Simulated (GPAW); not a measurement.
**Optical response of BaS**

Wanted: where BaS starts to absorb, how strongly, and its refractive index.

Main program and level: GPAW 26.7.0; DFT, PBE, plane-wave PAW (GPAW data sets), scalar-relativistic, RPA, optical limit.

**1. The starting structure**

The structure is cubic, space group Fm-3m (No. 225). Conventional cell: a = 6.388 Å, b = 6.388 Å, c = 6.388 Å, α = 90.00°, β = 90.00°, γ = 90.00°. Ba has 6 S at 3.19 Å nearest. Nearest to S lie 6 Ba at 3.19 Å. Farther neighbours and most contacts between anions are not listed.

Structure file:

```cif
data_structure
_symmetry_space_group_name_H-M 'P 1'
_symmetry_Int_Tables_number 1
_cell_length_a 4.5166
_cell_length_b 4.5166
_cell_length_c 4.5166
_cell_angle_alpha 60.000
_cell_angle_beta 60.000
_cell_angle_gamma 60.000
_cell_volume 65.15
loop_
_atom_site_label
_atom_site_type_symbol
_atom_site_fract_x
_atom_site_fract_y
_atom_site_fract_z
_atom_site_occupancy
Ba1 Ba 0.00000 0.00000 0.00000 1
S2 S 0.50000 0.50000 0.50000 1
```

**2. Bands for the response**

At the fixed density, many empty bands are solved on the mesh of the response, since the spectrum sums over them.

This step: DFT, PBE, plane-wave PAW (GPAW data sets), scalar-relativistic, bands at fixed density (GPAW 26.7.0).

Input file nscf.py:

```python
from ase.dft.bandgap import bandgap
from gpaw import GPAW, FermiDirac

calc = GPAW('gs.gpw').fixed_density(kpts={'size': (9, 9, 9), 'gamma': True}, nbands=62, convergence={'bands': 56},
                                    occupations=FermiDirac(0.001), txt='nscf.txt')
print('gap (eV)', bandgap(calc, output=None)[0])
print('direct gap (eV)', bandgap(calc, direct=True, output=None)[0])
print('top band over the Fermi level (eV)', min(calc.get_eigenvalues(kpt=k)[55] for k in range(len(calc.get_ibz_k_points()))) - calc.get_fermi_level())
calc.write('full.gpw', mode='all')
```

Launch:

```sh
OMP_NUM_THREADS=1 python nscf.py
```

Numbers of over 12 decimals in the logs are rounded to 6 here.

The log of the run:

```text
Diagonalizing LCAO Hamiltonian
Converting LCAO to pw mode
convergence criteria:
- Maximum integral of absolute [eigenst]ate change: 4e-08 eV^2 / valence electron
maximum number of iterations: 150

SCF iterations
|iter     |      energy | eigst |  dens |
|iter:   1||             | +4.02 |       |
|iter:   2||             | +2.80 |       |
|iter:   3||             | +1.67 |       |
|iter:   4||             | +0.28 |       |
|iter:   5||             | -0.80 |       |
|iter:   6||             | -1.87 |       |
|iter:   7||             | -2.64 |       |
|iter:   8||             | -3.60 |       |
|iter:   9||             | -4.32 |       |
|iter:  10||             | -5.22 |       |
|iter:  11||             | -5.86 |       |
|iter:  12||             | -6.39 |       |
|iter:  13||             | -6.77 |       |
|iter:  14||             | -7.13 |       |
|iter:  15||             | -7.42c|       |
SCF steps: 15
  __  _  _
 | _ |_)|_||  |
 |__||  | ||/\| - 26.7.0

Versions:
  Python: 3.12.14
  ASE:    3.29.0
  Numpy:  2.5.5
  Scipy:  1.18.1
  Libxc:  7.0.0

Input parameters:
  mode=PW(ecut=500.0),
  convergence={'bands': 56},
  gpts=array([24, 24, 24]),
  kpts=MonkhorstPack(size=(9, 9, 9), gamma=True),
  maxiter=150,
  nbands=62,
  occupations=Occupations(name='fermi-dirac', width=0.001, fixmagmom=False),
  parallel={},
  xc=XC(name='PBE')

--- standard output ---
gap (eV) 2.167579
direct gap (eV) 2.303655
top band over the Fermi level (eV) 36.029442
```

Run time: 99 s. Hardware: 1 thread of Arm Neoverse V1, shared host; peak memory 0.21 GiB.

Read-outs, printed or worked out from the files:

```
gap on the k-mesh      : 2.168 eV
direct gap on the mesh : 2.304 eV
```

**3. Dielectric function, RPA**

Local fields let the induced charge screen the field inside the cell, which as a rule lowers ε, most along directions where the density is uneven.

This step: DFT, PBE, plane-wave PAW (GPAW data sets), scalar-relativistic, RPA, optical limit (GPAW 26.7.0).

Input file df.py:

```python
from gpaw.response.df import DielectricFunction

df = DielectricFunction('full.gpw', frequencies={'type': 'nonlinear', 'domega0': 0.03, 'omega2': 8},
                        ecut=50,
                        eta=0.15,
                        nbands=56,
                        txt='df.txt')
for direction in ['x']:
    df.get_dielectric_function(xc='RPA', direction=direction, filename=f'df_{direction}.csv')
```

Launch:

```sh
OMP_NUM_THREADS=1 python df.py
```

The log of the run:

```text
Using integrator: PointIntegrator
NonLinearFrequencyDescriptor(from 0.000 to 69.002 eV, 504 points)
Nonperiodic BCs:  [False False False]
Using integrator: PointIntegrator
NonLinearFrequencyDescriptor(from 0.000 to 69.002 eV, 504 points)
Nonperiodic BCs:  [False False False]

Calculating chi0 body with:
    Ground state adapter containing:
    Number of spins: 1
    Number of kpoints: 729
    Number of irreducible kpoints: 35
    Number of completely occupied states: 8
    Number of partially occupied states: 8

    Linear response parametrization:
    q_c: [0.0, 0.0, 0.0]
    Number of frequency points: 504
    Planewave cutoff: 50.0
    Number of bands: 56
    Number of planewaves: 59
    Broadening (eta): 0.15

Integrating chi0 body.

Symmetries of q_c:
    Direct symmetries (Uq -> q): 48
    Indirect symmetries (TUq -> q): 0
In total 48 allowed symmetries.

35 groups of equivalent kpoints. 95.198903% reduction.

Integral kind: spectral function

Calculating chi0 optical extensions with:
    Ground state adapter containing:
    Number of spins: 1
    Number of kpoints: 729
    Number of irreducible kpoints: 35
    Number of completely occupied states: 8
    Number of partially occupied states: 8

    Linear response parametrization:
    Number of frequency points: 504
    Planewave cutoff: 50.0
    Number of bands: 56
    Number of planewaves: 59
    Broadening (eta): 0.15
Integrating chi0 head and wings.

Symmetries of q_c:
    Direct symmetries (Uq -> q): 48
    Indirect symmetries (TUq -> q): 0
In total 48 allowed symmetries.

35 groups of equivalent kpoints. 95.198903% reduction.

Integral kind: spectral function wings
```

Run time: 13 s. Hardware: 1 thread; peak memory 0.31 GiB.

This step gave:

```
electronic dielectric constant ε∞, mean over x, y and z (by symmetry where fewer were run) : 4.501
main peak of Im epsilon, first axis                                                        : 6.832 eV
centre of weight of the strongest loss peak in the window                                  : 11.10 eV
```

Some rows of df_x.csv (energy; Re and Im without local fields; Re and Im with them):

```text
0.000000, 5.288067, -0.000000, 4.500865, -0.000000
0.429336, 5.318721, 0.021869, 4.524516, 0.016863
0.878195, 5.422287, 0.049169, 4.604276, 0.037803
1.347938, 5.634978, 0.092387, 4.767390, 0.070632
1.840057, 6.064986, 0.200514, 5.094756, 0.151981
2.356191, 6.636130, 0.904310, 5.514568, 0.682979
2.898142, 6.281845, 1.985206, 5.285937, 1.444045
3.467895, 6.551774, 2.117180, 5.541325, 1.546218
4.067647, 6.152483, 3.440711, 5.385892, 2.675865
4.699832, 6.235681, 3.924977, 5.400437, 3.132917
5.367152, 5.507098, 6.073222, 5.025466, 4.699064
6.072622, 3.552571, 7.496144, 3.769121, 5.893613
6.819608, 0.430118, 7.216945, 1.303616, 6.423139
7.611886, -1.300474, 4.871418, -0.800706, 4.709708
8.453705, -1.222882, 2.675658, -0.932725, 2.664720
9.349861, -0.476859, 1.937181, -0.399103, 2.039734
10.305790, 0.545609, 1.615516, 0.256849, 1.189544
11.327680, 0.431669, 1.287631, 0.312553, 0.876523
12.422601, 0.940062, 1.014698, 0.699893, 0.654049
13.598673, 1.463791, 1.679746, 1.271451, 0.650163
```

Values under the direct gap are tails of Lorentzian lines. The Im ε, E ∥ x by photon energy; read off at these points:

```csv
photon energy (eV),"Im ε, E ∥ x"
0.00,0
0.50,0.0198
1.00,0.0448
1.50,0.0869
2.00,0.224
2.50,0.817
3.00,1.33
3.50,1.61
4.00,2.60
4.50,2.99
5.00,3.81
5.50,5.20
6.00,5.51
6.50,5.74
6.82,6.42
7.00,5.42
7.50,5.12
8.00,3.30
8.50,2.60
9.00,1.57
9.35,2.04
9.50,1.53
10.00,1.14
10.50,1.24
11.00,0.976
11.50,0.814
12.00,0.703
12.50,0.654
13.00,0.598
13.50,0.595
```

The Re ε, E ∥ x by photon energy:

```csv
photon energy (eV),"Re ε, E ∥ x"
0.0,4.50
0.5,4.53
1.0,4.64
1.5,4.85
2.0,5.27
2.5,5.72
3.0,5.36
3.5,5.63
4.0,5.51
4.5,5.35
5.0,5.38
5.5,4.60
6.0,4.10
6.5,2.19
7.0,0.127
7.5,-0.322
8.0,-1.06
8.5,-1.00
9.0,-0.523
9.5,-0.569
10.0,-0.128
10.5,0.135
11.0,0.244
11.5,0.405
12.0,0.445
12.5,0.696
13.0,0.963
13.5,1.20
```

The refractive index n and extinction k by photon energy:

```csv
photon energy (eV),n,k
0.0,2.12,0
0.5,2.13,0.00466
1.0,2.15,0.0104
1.5,2.20,0.0197
2.0,2.30,0.0487
2.5,2.40,0.170
3.0,2.33,0.286
3.5,2.40,0.337
4.0,2.41,0.540
4.5,2.40,0.624
5.0,2.45,0.778
5.5,2.40,1.08
6.0,2.34,1.18
6.5,2.04,1.41
7.0,1.67,1.63
7.5,1.55,1.65
8.0,1.10,1.50
8.5,0.944,1.38
9.0,0.753,1.04
9.5,0.730,1.05
10.0,0.714,0.798
10.5,0.831,0.745
11.0,0.791,0.618
11.5,0.811,0.502
12.0,0.799,0.440
12.5,0.908,0.360
13.0,1.02,0.292
13.5,1.13,0.264
```

The loss function −Im 1/ε at q → 0, E ∥ x has structure finer than the step of the table below, so its rows give means over 0.25 eV, whole bins alone (the curve runs from 0 to 14.0 eV). Peaks (eV: height): 9.088: 0.649, 10.096: 0.966, 11.403: 1.02.

Values under the direct gap are tails of Lorentzian lines. The loss function −Im 1/ε at q → 0, E ∥ x by energy loss; means over each step:

energy loss (eV), loss function −Im 1/ε at q → 0, E ∥ x and a bar:
```
     0.25       0.00 
     0.50       0.00 
     0.75       0.00 
     1.00       0.00 
     1.25       0.00 
     1.50       0.00 
     1.75       0.01 
     2.00       0.01 
     2.25       0.02 #
     2.50       0.03 #
     2.75       0.04 #
     3.00       0.05 #
     3.25       0.05 ##
     3.50       0.05 #
     3.75       0.06 ##
     4.00       0.07 ##
     4.25       0.08 ##
     4.50       0.08 ##
     4.75       0.08 ##
     5.00       0.09 ###
     5.25       0.10 ###
     5.50       0.11 ###
     5.75       0.13 ####
     6.00       0.12 ####
     6.25       0.14 ####
     6.50       0.15 #####
     6.75       0.15 #####
     7.00       0.18 #####
     7.25       0.20 ######
     7.50       0.20 ######
     7.75       0.22 #######
     8.00       0.27 ########
     8.25       0.30 #########
     8.50       0.34 ##########
     8.75       0.44 #############
     9.00       0.57 #################
     9.25       0.53 ################
     9.50       0.58 ##################
     9.75       0.76 #######################
    10.00       0.86 ##########################
    10.25       0.86 ##########################
    10.50       0.81 ########################
    10.75       0.91 ############################
    11.00       0.96 #############################
    11.25       1.00 ##############################
    11.50       0.98 #############################
    11.75       0.93 ############################
    12.00       0.99 ##############################
    12.25       0.80 ########################
    12.50       0.71 #####################
    12.75       0.59 ##################
    13.00       0.47 ##############
    13.25       0.43 #############
    13.50       0.34 ##########
    13.75       0.33 ##########
```

The reflectivity at normal incidence, E ∥ x has structure finer than the step of the table below, so its rows give means over 0.5 eV, whole bins alone (the curve runs from 0 to 14.0 eV). Peaks (eV: height): 7.91: 35.7, 9.48: 29.0.

The reflectivity at normal incidence, E ∥ x by photon energy; means over each step:

photon energy (eV), reflectivity at normal incidence, E ∥ x (%) and a bar:
```
      0.5       13.0 ##########
      1.0       13.4 ###########
      1.5       14.1 ###########
      2.0       15.5 #############
      2.5       17.0 ##############
      3.0       17.0 ##############
      3.5       17.7 ###############
      4.0       18.9 ################
      4.5       19.5 ################
      5.0       21.7 ##################
      5.5       24.0 #####################
      6.0       25.3 ######################
      6.5       27.7 ########################
      7.0       30.7 ###########################
      7.5       32.4 ############################
      8.0       34.0 ##############################
      8.5       33.3 #############################
      9.0       25.9 ######################
      9.5       25.3 ######################
     10.0       18.1 ###############
     10.5       14.1 ###########
     11.0       12.0 #########
     11.5        8.6 ######
     12.0        6.4 ####
     12.5        3.4 #
     13.0        2.0 
     13.5        2.0
```

At chosen wavelengths:

```csv
wavelength (nm),n,k,R (%),1/α
1064,2.17,0.013,13.6,6.6 µm
800,2.21,0.021,14.2,3.0 µm
405,2.36,0.290,17.0,111 nm
365,2.33,0.328,16.8,88 nm
308,2.40,0.551,19.1,45 nm
248,2.45,0.778,21.6,25 nm
193,2.06,1.407,27.4,11 nm
```

Below the direct gap, k and the depth come from the tails of the Lorentzian lines, not from transitions.

Rows near the edge hang on the gap, which this functional as a rule makes too small, and phonon-assisted absorption is left out.

**4. Summary of results**

| Property | Result |
| --- | --- |
| electronic dielectric constant ε∞, mean over x, y and z (by symmetry where fewer were run) (RPA) | 4.50 |
| main peak of Im epsilon, first axis | 6.83 eV |
| centre of weight of the strongest loss peak in the window, first axis | 11.1 eV |

What this shows: At this level (PBE, RPA) BaS has ε∞ = 4.50 and n = 2.14 at 1550 nm, and Im ε peaks at 6.8 eV. On the mesh the gap is 2.17 eV and the least direct gap 2.30 eV, so on this mesh the band edges lie at different points. Local fields change the static value along x from 5.29 to 4.50 (-15 %). Distinct maxima of Im ε, read by a parabola through the highest points, lie at 5.55 eV (5.3), 6.23 eV (6.1), 6.83 eV (6.4) and 9.32 eV (2.1). Excitons and phonon-assisted transitions are missing; PBE gaps are as a rule too small, which pulls the onset down and ε∞ up. Spin-orbit coupling is left out although heavy atoms are present. The sum runs over mesh points, so small or evenly spaced maxima can still be ripples of the mesh.

[Machine, clock and banner lines and Python warnings are left out of the logs.]

[Logs are printed without paths, hosts, clocks, repeated set-up lines and the standing remarks that a program may print on its own settings, such as how far it seeks lower states.]

[Hosts, paths, dates, database ids (printed as entryN), source tags and the programs' standing remarks are cut or masked in the printed files.]
